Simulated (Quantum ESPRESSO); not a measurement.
## Strain and the band edges of HfO2

What does a small strain do to the gap and valleys of HfO2?

Method: DFT LDA, scalar-relativistic, plane waves, PseudoDojo norm-conserving pseudopotentials, in Quantum ESPRESSO 7.5.

Report form: the programs' logs are mostly left out.

## Step 1: The starting structure

It takes space group Fm-3m (No. 225, cubic). The conventional cell has a = 5.115 Å, b = 5.115 Å, c = 5.115 Å, α = 90.00°, β = 90.00°, γ = 90.00°. Nearest to Hf lie 8 O at 2.21 Å. Nearest to O lie 4 Hf at 2.21 Å. Farther neighbours and most contacts between anions are not listed.

## Step 2: Ground state

The self-consistent density of the unstrained cell, on which its band runs build.

The input, scf.in:

```
 &control
    calculation='scf',
    prefix='x',
    outdir='./tmp',
    pseudo_dir='./pseudo',
    tprnfor=.true.,
    tstress=.true.,
 /
 &system
    ibrav=0,
    nat=3,
    ntyp=2,
    ecutwfc=84.0,
    occupations='fixed',
    nbnd=14,
 /
 &electrons
    conv_thr=1.0d-12,
    mixing_beta=0.7,
    electron_maxstep=100,
 /
ATOMIC_SPECIES
 Hf    178.4900  Hf.upf
 O      15.9990  O.upf
CELL_PARAMETERS angstrom
     0.000000000    2.557500000    2.557500000
     2.557500000    0.000000000    2.557500000
     2.557500000    2.557500000    0.000000000
ATOMIC_POSITIONS crystal
 Hf     0.000000000   0.000000000   0.000000000
 O      0.250000000   0.250000000   0.250000000
 O      0.750000000   0.750000000   0.750000000
K_POINTS automatic
 8 8 8 0 0 0
```

Run with:

```sh
> OMP_NUM_THREADS=1 mpirun -n 4 pw.x -nk 4 -in scf.in > scf.out
```

The job ended after 11 s (4 MPI ranks of Intel Xeon 6975P-C (Granite Rapids), shared host; peak memory 0.08 GiB; 41 s of CPU time).

This step gave:

```yaml
free_energy: -2440.9296 eV
energy_per_atom: -813.6432 eV
volume_per_atom: 11.15 Å³
pressure: -22.06 GPa
gap_on_the_ground_state_mesh: 3.561 eV
```

At this level the gap is 3.56 eV on the k-mesh of the self-consistent run, which can miss the band edges.

## Step 3: Effective masses

The curvature is taken from levels at small steps around each extremum, in 13 directions and at two step lengths.

The input, bands.in:

```
 &control
  verbosity = 'high'
    calculation='bands',
    prefix='x',
    outdir='./tmp',
    pseudo_dir='./pseudo',
 /
 &system
  nbnd = 21
    ibrav=0,
    nat=3,
    ntyp=2,
    ecutwfc=84.0,
    occupations='fixed',
 /
 &electrons
  diago_full_acc = .true.
  diago_thr_init = 1.0d-9
    conv_thr=1.0d-12,
    mixing_beta=0.7,
    electron_maxstep=100,
 /
ATOMIC_SPECIES
 Hf    178.4900  Hf.upf
 O      15.9990  O.upf
CELL_PARAMETERS angstrom
     0.000000000    2.557500000    2.557500000
     2.557500000    0.000000000    2.557500000
     2.557500000    2.557500000    0.000000000
ATOMIC_POSITIONS crystal
 Hf     0.000000000   0.000000000   0.000000000
 O      0.250000000   0.250000000   0.250000000
 O      0.750000000   0.750000000   0.750000000
K_POINTS crystal
 265
   0.000000000 -0.500000000 -0.500000000 1
   0.000000000 -0.483718449 -0.483718449 1
   0.016281551 -0.500000000 -0.483718449 1
   0.016281551 -0.483718449 -0.500000000 1
   0.011512795 -0.488487205 -0.476974410 1
  -0.011512795 -0.488487205 -0.500000000 1
   0.011512795 -0.476974410 -0.488487205 1
  -0.011512795 -0.500000000 -0.488487205 1
      [... 257 more points cut here ...]
```

Run with:

```sh
> OMP_NUM_THREADS=1 mpirun -n 4 pw.x -nk 4 -in bands.in > bands.out
```

Elapsed: 26 s, on 4 MPI ranks; peak memory 0.08 GiB.

Numbers from this step:

| Property | Result |
| --- | --- |
| gap | 3.560 eV |
| least direct gap at the extrema | 3.560 eV |

Principal masses from central differences at 0.008 and 0.03 1/Å; none where several bands meet, where no mass tensor could be fitted or where the gap at the point is too small for a parabola; 0.04 and 0.08 1/Å away from Γ, extrapolated to zero step, since the plane-wave count jumps with k. Band extrema:

```
      band     point       k1      k2       k3  valleys in the zone  degeneracy  E - E_VBM (eV)  direct gap there (eV)  m1 (m_e)  m2 (m_e)  m3 (m_e)  DOS mass of one valley (m_e)  conductivity mass (m_e)  non-parabolicity (1/eV)
conduction         X        0     0.5      0.5                    3           1            3.56                   3.56     0.713     0.713      1.18                         0.844                    0.822                        -
conduction         Γ        0       0        0                    1           2            3.69                  4.292         -         -         -                             -                        -                        -
conduction  Γ-K 0.68        0  0.2565  -0.2565                   12           1           4.125                  4.857      1.02      1.83      2.79                          1.73                     1.59                        -
   valence         X        0     0.5      0.5                    3           1               0                   3.56     0.286      3.13      3.13                          1.41                    0.725                        -
   valence  Γ-K 0.34  9.00e-4  0.1284  -0.1275                   12           1         -0.5686                  4.641     0.312      6.15      6.62                          2.33                    0.853                        -
```

The refined gap is 3.560 eV, within a few meV of the value on the ground-state mesh. Spin–orbit coupling is left out, and with these heavy atoms it can move the edges and change the masses.

## Step 4: Ground state of the strained cell: uniform, +1 %

Uniform scaling of the cell gives the volume potentials and the stiffness against it.

The cell differs from the one that the last finished run ended in (a 3.617 → 3.653 Å, b 3.617 → 3.653 Å, c 3.617 → 3.653 Å).

Changes to scf.in since step 2:

```diff
@@ -17,3 +17,3 @@
  &electrons
-    conv_thr=1.0d-12,
+    conv_thr=1.0d-10,
     mixing_beta=0.7,
@@ -25,5 +25,5 @@
 CELL_PARAMETERS angstrom
-     0.000000000    2.557500000    2.557500000
-     2.557500000    0.000000000    2.557500000
-     2.557500000    2.557500000    0.000000000
+     0.000000000    2.583075000    2.583075000
+     2.583075000    0.000000000    2.583075000
+     2.583075000    2.583075000    0.000000000
 ATOMIC_POSITIONS crystal
@@ -33,2 +33,2 @@
 K_POINTS automatic
- 8 8 8 0 0 0
+ 6 6 6 0 0 0
```

Run with:

```sh
> OMP_NUM_THREADS=1 mpirun -n 4 pw.x -nk 4 -in scf.in > scf.out
```

Wall time 10 s (4 MPI ranks); peak memory 0.39 GiB.

A gap read on the k-mesh alone can miss the band edges.

## Step 5: Strained cell: uniform, +1 %

The levels at the band extrema in this cell.

The input, bands.in:

```
 &control
  verbosity = 'high'
    calculation='bands',
    prefix='x',
    outdir='./tmp',
    pseudo_dir='./pseudo',
 /
 &system
  nbnd = 19
    ibrav=0,
    nat=3,
    ntyp=2,
    ecutwfc=84.0,
    occupations='fixed',
 /
 &electrons
  diago_full_acc = .true.
  diago_thr_init = 1.0d-9
    conv_thr=1.0d-10,
    mixing_beta=0.7,
    electron_maxstep=100,
 /
ATOMIC_SPECIES
 Hf    178.4900  Hf.upf
 O      15.9990  O.upf
CELL_PARAMETERS angstrom
     0.000000000    2.583075000    2.583075000
     2.583075000    0.000000000    2.583075000
     2.583075000    2.583075000    0.000000000
ATOMIC_POSITIONS crystal
 Hf     0.000000000   0.000000000   0.000000000
 O      0.250000000   0.250000000   0.250000000
 O      0.750000000   0.750000000   0.750000000
K_POINTS crystal
 13
   0.000000000  0.500000000  0.500000000 1
   0.500000000  0.000000000  0.500000000 1
   0.500000000  0.500000000  0.000000000 1
   0.000000000  0.000000000  0.000000000 1
   0.000000000 -0.256500039  0.256500039 1
  -0.256500039  0.000000000  0.256500039 1
  -0.256500039  0.256500039  0.000000000 1
  -0.256500039  0.486999923 -0.256500039 1
  -0.256500039 -0.256500039  0.486999923 1
   0.486999923 -0.256500039 -0.256500039 1
   0.000000000  0.500000000  0.500000000 1
   0.500000000  0.000000000  0.500000000 1
   0.500000000  0.500000000  0.000000000 1
```

Run with:

```sh
> OMP_NUM_THREADS=1 mpirun -n 4 pw.x -nk 4 -in bands.in > bands.out
```

Run time: 2.5 s. Hardware: 4 MPI ranks; peak memory 0.39 GiB.

From the highest filled level of the list; bands 1 to 12 are filled. Levels at the listed points:

```
     k1       k2       k3  band 10 (eV)  band 11 (eV)  band 12 (eV)  band 13 (eV)  band 14 (eV)  band 15 (eV)
      0      0.5      0.5        -1.468        -1.468             0         3.482         5.106         6.139
    0.5        0      0.5        -1.468        -1.468             0         3.482         5.106         6.139
    0.5      0.5        0        -1.468        -1.468             0         3.482         5.106         6.139
      0        0        0       -0.5885       -0.5885       -0.5885         3.616         3.616          5.25
      0  -0.2565   0.2565        -2.721        -1.906       -0.7231         4.034         4.887         6.838
-0.2565        0   0.2565        -2.721        -1.906       -0.7231         4.034         4.887         6.838
-0.2565   0.2565        0        -2.721        -1.906       -0.7231         4.034         4.887         6.838
-0.2565    0.487  -0.2565        -2.721        -1.906       -0.7231         4.034         4.887         6.838
-0.2565  -0.2565    0.487        -2.721        -1.906       -0.7231         4.034         4.887         6.838
  0.487  -0.2565  -0.2565        -2.721        -1.906       -0.7231         4.034         4.887         6.838
      0      0.5      0.5        -1.468        -1.468             0         3.482         5.106         6.139
    0.5        0      0.5        -1.468        -1.468             0         3.482         5.106         6.139
    0.5      0.5        0        -1.468        -1.468             0         3.482         5.106         6.139
```

## Step 6: Ground state of the strained cell: uniform, -1 %

The opposite sign, so that central differences cancel the even orders.

The cell differs from the one that the last finished run ended in (a 3.653 → 3.581 Å, b 3.653 → 3.581 Å, c 3.653 → 3.581 Å).

Changes to scf.in since step 4:

```diff
@@ -25,5 +25,5 @@
 CELL_PARAMETERS angstrom
-     0.000000000    2.583075000    2.583075000
-     2.583075000    0.000000000    2.583075000
-     2.583075000    2.583075000    0.000000000
+     0.000000000    2.531925000    2.531925000
+     2.531925000    0.000000000    2.531925000
+     2.531925000    2.531925000    0.000000000
 ATOMIC_POSITIONS crystal
```

Run with:

```sh
> OMP_NUM_THREADS=1 mpirun -n 4 pw.x -nk 4 -in scf.in > scf.out
```

It took 6.7 s on 4 MPI ranks; peak memory 0.39 GiB.

The run ends at a pressure of -15.76 GPa.

## Step 7: Strained cell: uniform, -1 %

Changes to bands.in since step 5:

```diff
@@ -26,5 +26,5 @@
 CELL_PARAMETERS angstrom
-     0.000000000    2.583075000    2.583075000
-     2.583075000    0.000000000    2.583075000
-     2.583075000    2.583075000    0.000000000
+     0.000000000    2.531925000    2.531925000
+     2.531925000    0.000000000    2.531925000
+     2.531925000    2.531925000    0.000000000
 ATOMIC_POSITIONS crystal
```

Run with:

```sh
> OMP_NUM_THREADS=1 mpirun -n 4 pw.x -nk 4 -in bands.in > bands.out
```

Elapsed: 2.8 s, on 4 MPI ranks; peak memory 0.39 GiB.

From the highest filled level of the list; bands 1 to 12 are filled. Levels at the listed points:

```
     k1       k2       k3  band 10 (eV)  band 11 (eV)  band 12 (eV)  band 13 (eV)  band 14 (eV)  band 15 (eV)
      0      0.5      0.5        -1.571        -1.571             0         3.639         5.422         6.678
    0.5        0      0.5        -1.571        -1.571             0         3.639         5.422         6.678
    0.5      0.5        0        -1.571        -1.571             0         3.639         5.422         6.678
      0        0        0       -0.6172       -0.6172       -0.6172         3.761         3.761         5.731
      0  -0.2565   0.2565        -2.885        -1.993       -0.7415         4.213         5.184         7.298
-0.2565        0   0.2565        -2.885        -1.993       -0.7415         4.213         5.184         7.298
-0.2565   0.2565        0        -2.885        -1.993       -0.7415         4.213         5.184         7.298
-0.2565    0.487  -0.2565        -2.885        -1.993       -0.7415         4.213         5.184         7.298
-0.2565  -0.2565    0.487        -2.885        -1.993       -0.7415         4.213         5.184         7.298
  0.487  -0.2565  -0.2565        -2.885        -1.993       -0.7415         4.213         5.184         7.298
      0      0.5      0.5        -1.571        -1.571             0         3.639         5.422         6.678
    0.5        0      0.5        -1.571        -1.571             0         3.639         5.422         6.678
    0.5      0.5        0        -1.571        -1.571             0         3.639         5.422         6.678
```

## Step 8: Ground state of the strained cell: along z, +1 %

A stretch along z lowers the symmetry: it can split degenerate edges and shift valleys on the z axis against those on x and y.

The cell differs from the one that the last finished run ended in (a 3.581 → 3.635 Å, b 3.581 → 3.635 Å, c 3.581 → 3.617 Å, γ 60.0 → 59.7°).

Changes to scf.in since step 6:

```diff
@@ -25,5 +25,5 @@
 CELL_PARAMETERS angstrom
-     0.000000000    2.531925000    2.531925000
-     2.531925000    0.000000000    2.531925000
-     2.531925000    2.531925000    0.000000000
+     0.000000000    2.557500000    2.583075000
+     2.557500000    0.000000000    2.583075000
+     2.557500000    2.557500000    0.000000000
 ATOMIC_POSITIONS crystal
```

Run with:

```sh
> OMP_NUM_THREADS=1 mpirun -n 4 pw.x -nk 4 -in scf.in > scf.out
```

Elapsed: 16 s, on 4 MPI ranks; peak memory 0.39 GiB; 61 s of CPU time.

The run ends at a pressure of -23.94 GPa.

## Step 9: Strained cell: along z, +1 %

Changes to bands.in since step 7:

```diff
@@ -26,5 +26,5 @@
 CELL_PARAMETERS angstrom
-     0.000000000    2.531925000    2.531925000
-     2.531925000    0.000000000    2.531925000
-     2.531925000    2.531925000    0.000000000
+     0.000000000    2.557500000    2.583075000
+     2.557500000    0.000000000    2.583075000
+     2.557500000    2.557500000    0.000000000
 ATOMIC_POSITIONS crystal
```

Run with:

```sh
> OMP_NUM_THREADS=1 mpirun -n 4 pw.x -nk 4 -in bands.in > bands.out
```

Elapsed: 2.6 s, on 4 MPI ranks; peak memory 0.39 GiB.

From the highest filled level of the list; bands 1 to 12 are filled. Levels at the listed points:

```
     k1       k2       k3  band 10 (eV)  band 11 (eV)  band 12 (eV)  band 13 (eV)  band 14 (eV)  band 15 (eV)
      0      0.5      0.5        -1.637        -1.465             0         3.494         5.178         6.327
    0.5        0      0.5        -1.637        -1.465             0         3.494         5.178         6.327
    0.5      0.5        0        -1.506        -1.506        -0.103         3.499         5.175          6.18
      0        0        0       -0.7187       -0.5896       -0.5896         3.574          3.68         5.379
      0  -0.2565   0.2565        -2.821        -1.962       -0.7266         4.031         4.953             7
-0.2565        0   0.2565        -2.821        -1.962       -0.7266         4.031         4.953             7
-0.2565   0.2565        0        -2.787        -1.984       -0.8383         4.114          4.94         6.862
-0.2565    0.487  -0.2565        -2.821        -1.962       -0.7266         4.031         4.953             7
-0.2565  -0.2565    0.487        -2.787        -1.984       -0.8383         4.114          4.94         6.862
  0.487  -0.2565  -0.2565        -2.821        -1.962       -0.7266         4.031         4.953             7
      0      0.5      0.5        -1.637        -1.465             0         3.494         5.178         6.327
    0.5        0      0.5        -1.637        -1.465             0         3.494         5.178         6.327
    0.5      0.5        0        -1.506        -1.506        -0.103         3.499         5.175          6.18
```

## Step 10: Ground state of the strained cell: along z, -1 %

The same strain reversed: the difference of the two runs gives the linear term.

The cell differs from the one that the last finished run ended in (a 3.635 → 3.599 Å, b 3.635 → 3.599 Å, α 60.2 → 59.8°, β 60.2 → 59.8°, γ 59.7 → 60.3°).

Changes to scf.in since step 8:

```diff
@@ -25,4 +25,4 @@
 CELL_PARAMETERS angstrom
-     0.000000000    2.557500000    2.583075000
-     2.557500000    0.000000000    2.583075000
+     0.000000000    2.557500000    2.531925000
+     2.557500000    0.000000000    2.531925000
      2.557500000    2.557500000    0.000000000
```

Run with:

```sh
> OMP_NUM_THREADS=1 mpirun -n 4 pw.x -nk 4 -in scf.in > scf.out
```

Run time: 14 s. Hardware: 4 MPI ranks; peak memory 0.39 GiB.

The run ends at a pressure of -20.05 GPa.

## Step 11: Strained cell: along z, -1 %

Changes to bands.in since step 9:

```diff
@@ -26,4 +26,4 @@
 CELL_PARAMETERS angstrom
-     0.000000000    2.557500000    2.583075000
-     2.557500000    0.000000000    2.583075000
+     0.000000000    2.557500000    2.531925000
+     2.557500000    0.000000000    2.531925000
      2.557500000    2.557500000    0.000000000
```

Run with:

```sh
> OMP_NUM_THREADS=1 mpirun -n 4 pw.x -nk 4 -in bands.in > bands.out
```

It took 2.5 s on 4 MPI ranks; peak memory 0.39 GiB; 8.9 s of CPU time.

From the highest filled level of the list; bands 1 to 12 are filled. Levels at the listed points:

```
     k1       k2       k3  band 10 (eV)  band 11 (eV)  band 12 (eV)  band 13 (eV)  band 14 (eV)  band 15 (eV)
      0      0.5      0.5         -1.68        -1.503       -0.1068         3.511         5.246          6.37
    0.5        0      0.5         -1.68        -1.503       -0.1068         3.511         5.246          6.37
    0.5      0.5        0        -1.637        -1.637             0         3.512         5.243         6.521
      0        0        0       -0.7236       -0.7236         -0.59         3.588         3.687         5.503
      0  -0.2565   0.2565        -2.889        -2.042       -0.8455          4.11         5.006         7.022
-0.2565        0   0.2565        -2.889        -2.042       -0.8455          4.11         5.006         7.022
-0.2565   0.2565        0        -2.926        -2.021       -0.7293         4.025          5.02         7.165
-0.2565    0.487  -0.2565        -2.889        -2.042       -0.8455          4.11         5.006         7.022
-0.2565  -0.2565    0.487        -2.926        -2.021       -0.7293         4.025          5.02         7.165
  0.487  -0.2565  -0.2565        -2.889        -2.042       -0.8455          4.11         5.006         7.022
      0      0.5      0.5         -1.68        -1.503       -0.1068         3.511         5.246          6.37
    0.5        0      0.5         -1.68        -1.503       -0.1068         3.511         5.246          6.37
    0.5      0.5        0        -1.637        -1.637             0         3.512         5.243         6.521
```

## Step 12: Ground state of the strained cell: shear along [111], +1 %

A shear along [111] gives the trigonal potential and C44. The ions follow it, since the sublattices can shift against each other.

The cell differs from the one that the last finished run ended in (a 3.599 → 3.653 Å, b 3.599 → 3.653 Å, c 3.617 → 3.653 Å, α 59.8 → 58.7°, β 59.8 → 58.7°, γ 60.3 → 58.7°).

The input, relax.in:

```
 &control
    calculation='relax',
    prefix='x',
    outdir='./tmp',
    pseudo_dir='./pseudo',
    tprnfor=.true.,
    tstress=.true.,
    forc_conv_thr=1.5d-04,
    etot_conv_thr=1.0d-06,
    nstep=40,
 /
 &system
    ibrav=0,
    nat=3,
    ntyp=2,
    ecutwfc=84.0,
    occupations='fixed',
    nbnd=14,
 /
 &electrons
    conv_thr=1.0d-10,
    mixing_beta=0.7,
    electron_maxstep=100,
 /
 &ions
 /
ATOMIC_SPECIES
 Hf    178.4900  Hf.upf
 O      15.9990  O.upf
CELL_PARAMETERS angstrom
     0.051150000    2.583075000    2.583075000
     2.583075000    0.051150000    2.583075000
     2.583075000    2.583075000    0.051150000
ATOMIC_POSITIONS crystal
 Hf     0.000000000   0.000000000   0.000000000
 O      0.250000000   0.250000000   0.250000000
 O      0.750000000   0.750000000   0.750000000
K_POINTS automatic
 6 6 6 0 0 0
```

Run with:

```sh
> OMP_NUM_THREADS=1 mpirun -n 4 pw.x -nk 4 -in relax.in > relax.out
```

Elapsed: 35 s, on 4 MPI ranks; peak memory 0.39 GiB; 2.3 min of CPU time.

The relaxation ends 0.2 meV an atom lower, with a largest force of 1.4e-4 eV/Å.

(Part 1 of 2 ends here.)

[Launcher and loader lines and one remark on files are left out of these logs.]

[Logs are printed without paths, hosts, clocks, repeated set-up lines and the standing remarks that a program may print on its own settings, such as how far it seeks lower states.]

[Hosts, paths, dates, database ids (printed as entryN), source tags and the programs' standing remarks are cut or masked in the printed files.]
